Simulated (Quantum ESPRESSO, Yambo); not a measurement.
# Excitons of AlP (F-43m) on ever denser meshes, part 2 of 2

Aim: the absorption spectrum of AlP (F-43m) with electron-hole interaction, and what each part of the kernel does.

Quantum ESPRESSO 7.5 and Yambo 5.3.0; PBE and many-body steps on it, plane waves. Known limits of the many-body steps: not at the basis limit; coarse k mesh; bindings not settled in the k mesh.

So far. Step 21 (Empty states on the mesh, 12×12×12 mesh, 13 bands): On this mesh the gap is 1.587 eV. Step 23 (k mesh (12×12×12)): The lowest state lies at 4.017 eV, 0.118 eV under the direct gap.

## (24) Triplet (no exchange term)

Input file bse16.in:

```
optics
bss
bse
em1s
dipoles
rim_cut
RandQpts= 1000000
RandGvec= 1 RL
Chimod= "HARTREE"
BSKmod= "SEX"
BSEmod= "resonant"
BSSmod= "d"
BSENGexx= 1 RL
BSENGBlk= 4 Ry
% BSEQptR
 1 | 1 |
%
% BSEBands
 3 | 6 |
%
% BEnRange
 0 | 6 | eV
%
% BDmRange
 0.1 | 0.1 | eV
%
BEnSteps= 121
% BLongDir
 1 | 0 | 0 |
%
% BndsRnXs
 1 | 13 |
%
NGsBlkXs= 4 Ry
% LongDrXs
 1 | 1 | 1 |
%
% KfnQP_E
 0.912 | 1.0 | 1.0 |
%
WRbsWF
FFTGvecs= 30 Ry
```

The run is started by

```sh
$ OMP_NUM_THREADS=1 mpirun -n 8 yambo -F bse16.in -J bse16,bse15_W -C bse16 > bse16.log
```

The lowest triplet lies at 4.015 eV; without spin-orbit coupling triplets are dark, so no spectrum is read.

The program warns that the window of bands cuts a degenerate level, which breaks the symmetry of states and spectrum.

## (25) Spectrum in a wider window

Input file bse17.in:

```
optics
bss
bse
em1s
dipoles
rim_cut
RandQpts= 1000000
RandGvec= 1 RL
Chimod= "HARTREE"
BSKmod= "SEX"
BSEmod= "resonant"
BSSmod= "h"
BSENGexx= 20 Ry
BSENGBlk= 4 Ry
% BSEQptR
 1 | 1 |
%
% BSEBands
 2 | 8 |
%
% BEnRange
 0 | 9 | eV
%
% BDmRange
 0.1 | 0.1 | eV
%
BEnSteps= 181
% BLongDir
 1 | 0 | 0 |
%
% BndsRnXs
 1 | 13 |
%
NGsBlkXs= 4 Ry
% LongDrXs
 1 | 1 | 1 |
%
% KfnQP_E
 0.912 | 1.0 | 1.0 |
%
BSHayTrs= -0.02
FFTGvecs= 30 Ry
```

The run is started by

```sh
$ OMP_NUM_THREADS=1 mpirun -n 8 yambo -F bse17.in -J bse17,bse15_W -C bse17 > bse17.log
```

This step gave:

| Property | Result |
| --- | --- |
| transitions in the window | 20736 |
| direct gap of the transition levels | 4.135 eV |

Field along x; broadening 0.1 eV; transition window only. Limits: finite bands, cutoff and mesh; exciton not shown settled in the k mesh. ε₂ against photon energy; read off at these points:

```csv
photon energy (eV),BSE,no electron-hole interaction
0.000,0.0708,0.0544
0.250,0.0786,0.0595
0.500,0.0878,0.0655
0.750,0.0988,0.0724
1.000,0.112,0.0804
1.250,0.128,0.0900
1.500,0.148,0.101
1.750,0.174,0.115
2.000,0.207,0.132
2.250,0.251,0.154
2.500,0.311,0.181
2.750,0.398,0.217
3.000,0.530,0.267
3.250,0.748,0.337
3.500,1.16,0.443
3.750,2.14,0.626
4.000,6.24,1.04
4.250,27.0,2.03
4.350,36.4,3.16
4.500,32.3,7.15
4.650,39.0,8.73
4.750,32.4,10.7
5.000,23.0,20.1
5.250,15.8,26.8
5.350,13.0,29.1
5.500,11.0,27.6
5.750,8.56,20.3
6.000,7.80,16.4
6.250,10.4,14.4
6.500,5.12,16.7
6.750,4.98,9.18
7.000,5.39,7.82
7.250,4.39,8.73
7.500,4.20,5.97
7.750,4.14,5.75
8.000,3.24,5.79
8.250,3.32,4.20
8.500,2.51,4.54
8.750,2.30,2.82
9.000,1.72,1.89
```

## (26) The runs together

```csv
run,mesh,transitions,broadening (eV),direct gap (eV),lowest state (eV),binding (eV),mesh cell's term (eV),tallest peak (eV),height
excitons,4×4×4,768,0.1,4.135,3.860,0.275,0.277,4.15,71.6
triplet (no exchange term),4×4×4,768,0.1,4.135,3.797,0.338,0.277,-,-
k mesh (6×6×6),6×6×6,2592,0.1,4.135,3.917,0.218,0.238,4.20,50.5
triplet (no exchange term),6×6×6,2592,0.1,4.135,3.900,0.235,0.238,-,-
k mesh (8×8×8),8×8×8,3072,0.1,4.135,3.962,0.173,0.192,4.90,36.7
triplet (no exchange term),8×8×8,3072,0.1,4.135,3.956,0.179,0.192,-,-
k mesh (10×10×10),10×10×10,4000,0.1,4.135,3.995,0.140,0.157,4.80,39.3
triplet (no exchange term),10×10×10,4000,0.1,4.135,3.991,0.144,0.157,-,-
k mesh (12×12×12),12×12×12,6912,0.1,4.135,4.017,0.118,0.132,4.65,36.8
triplet (no exchange term),12×12×12,6912,0.1,4.135,4.015,0.120,0.132,-,-
spectrum in a wider window,12×12×12,20736,0.1,4.135,-,-,-,4.65,39.0
```

## (27) Summary of results

| Quantity | Value |
| --- | --- |
| excitons | lowest state 3.860 eV (not settled in the k mesh) |
| triplet (no exchange term) | lowest state 3.797 eV (not settled in the k mesh) |
| k mesh (6×6×6) | lowest state 3.917 eV (not settled in the k mesh) |
| triplet (no exchange term) | lowest state 3.900 eV (not settled in the k mesh) |
| k mesh (8×8×8) | lowest state 3.962 eV (not settled in the k mesh) |
| triplet (no exchange term) | lowest state 3.956 eV (not settled in the k mesh) |
| k mesh (10×10×10) | lowest state 3.995 eV (not settled in the k mesh) |
| triplet (no exchange term) | lowest state 3.991 eV (not settled in the k mesh) |
| k mesh (12×12×12) | lowest state 4.017 eV (not settled in the k mesh) |
| triplet (no exchange term) | lowest state 4.015 eV (not settled in the k mesh) |

On the 4×4×4 mesh the lowest exciton lies at 3.860 eV, 0.275 eV below the direct gap; one cell of the mesh carries a screened Coulomb term of 0.28 eV, so this binding is not shown settled. Between the two densest meshes the binding falls by 0.88 of the fall in the mesh cell's term (the screened Coulomb energy of a charge repeated on the supercell that the mesh stands for). The binding is still 0.9 times that term, so the mesh does not resolve the exciton and no limit can be drawn. Triplet (no exchange term), against «excitons (4×4×4)»: the lowest state moves by −0.062 eV (keys changed: BSENGexx). Triplets are dark. k mesh (6×6×6), against «excitons (4×4×4)»: the lowest state moves by +0.058 eV. Triplet (no exchange term), against «k mesh (6×6×6)»: the lowest state moves by −0.017 eV (keys changed: BSENGexx). Triplets are dark. k mesh (8×8×8), against «k mesh (6×6×6)»: the lowest state moves by +0.045 eV (keys changed: BSEBands, the mesh and the band window). Triplet (no exchange term), against «k mesh (8×8×8)»: the lowest state moves by −0.007 eV (keys changed: BSENGexx). Triplets are dark. k mesh (10×10×10), against «k mesh (8×8×8)»: the lowest state moves by +0.032 eV (keys changed: BSEBands, the mesh and the band window). Triplet (no exchange term), against «k mesh (10×10×10)»: the lowest state stays within 0.01 eV (keys changed: BSENGexx). Triplets are dark. k mesh (12×12×12), against «k mesh (10×10×10)»: the lowest state moves by +0.022 eV. Triplet (no exchange term), against «k mesh (12×12×12)»: the lowest state stays within 0.01 eV (keys changed: BSENGexx). Triplets are dark. A rigid shift treats all transitions alike. In the G0W0 table the openings from the upper filled bands to the empty bands at the same k run from +0.90 to +1.04 eV (median +0.95), where the shift is +0.91 eV, so peaks stand off by such differences. Lines within a few meV of each other can be one level split by numerical noise, or distinct levels. Screening is static and electronic alone, and only transitions inside the band window count. The 4×4×4 mesh is coarse for this cell, which bears on the long-range parts of exchange and screening.

[Paths, hosts, dates, memory and timing lines, banners, echoed tables and standing remarks are left out of the program output.]

[Logs are printed without paths, hosts, clocks, repeated set-up lines and the standing remarks that a program may print on its own settings, such as how far it seeks lower states.]

[Runs of the session that timed out or met a known fault of the program may be left out.]

[Hosts, paths, dates, database ids (printed as entryN), source tags and the programs' standing remarks are cut or masked in the printed files.]
